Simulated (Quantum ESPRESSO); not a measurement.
Records of electronic-structure calculations.

**λ and ρ(T) of AlNi (Pm-3m) from pw.x, ph.x and EPW**

Symmetry: Pm-3m, No. 221, cubic system. Conventional cell: a = 2.830 Å, b = 2.830 Å, c = 2.830 Å, α = 90.00°, β = 90.00°, γ = 90.00°. Nearest to Al lie 8 Ni at 2.45 Å. Nearest to Ni lie 8 Al at 2.45 Å. Farther neighbours are not listed.

```
method                                                                         : DFT LDA, scalar-relativistic, plane waves, PseudoDojo 0.4.1 norm-conserving pseudopotentials
program                                                                        : Quantum ESPRESSO 7.5
settings of one run                                                            : cutoff 1333.4 eV, cold occupations, smearing width 0.2721 eV, n Wannier 13, projections Al: s;p, Ni: s;p;d, frozen window top 2.5 eV over the Fermi level, coarse k mesh 8×8×8, 4×4×4 q-mesh, 8×8×8 k-mesh, fine q mesh 10×10×10, fine mesh 20×20×20, delta width 0 eV; 0 is adaptive, window 0.32 eV, temperatures (150, 200, 273, 300, 400, 500) K
cost                                                                           : 11 runs, 67 min in all on 8 MPI ranks of Arm Neoverse V2, shared host (the runs of this entry)
notes                                                                          : This run has no spin polarisation, although Ni can carry a moment. On the finest meshes run, AlNi (Pm-3m) has λ = 0.30 and an unconverged phonon-limited resistivity of 4.76 μΩ cm at 300 K. The resistivity rests on one fine mesh, a coarse one, and its convergence is untested: it is no result for this metal. N(E_F) runs from 0.39 to 0.43 states/eV a spin over these sums; λ is quoted for fine k 26×26×26, q 13×13×13, width 0.1 eV, and it is not converged. Between 150 and 500 K the resistivity rises by a factor of 4.63, against 3.33 for a straight line through the origin. The q mesh of ph.x (4×4×4), the k mesh and smearing of the ground state (8×8×8) and EPW’s coarse k mesh (8×8×8) were not varied. Only scattering by harmonic phonons counts; impurities, grain boundaries and thermal expansion are left out, and μ* is typed.
Wannier functions, band error                                                  : 13 functions; 4 meV r.m.s.
coupling constant λ, fine k 26×26×26, q 13×13×13, width 0.1 eV, window 0.41 eV : 0.301
ħω_log                                                                         : 19.0 meV
Tc at μ* = 0.13, Allen–Dynes                                                   : 0.019 K
resistivity at 300 K, 20×20×20                                                 : 4.76 μΩ cm, unsound
```

[The logs of pw.x and epw.x are selected lines.]

[Logs are printed without paths, hosts, clocks, repeated set-up lines and the standing remarks that a program may print on its own settings, such as how far it seeks lower states.]

[Hosts, paths, dates, database ids (printed as entryN), source tags and the programs' standing remarks are cut or masked in the printed files.]
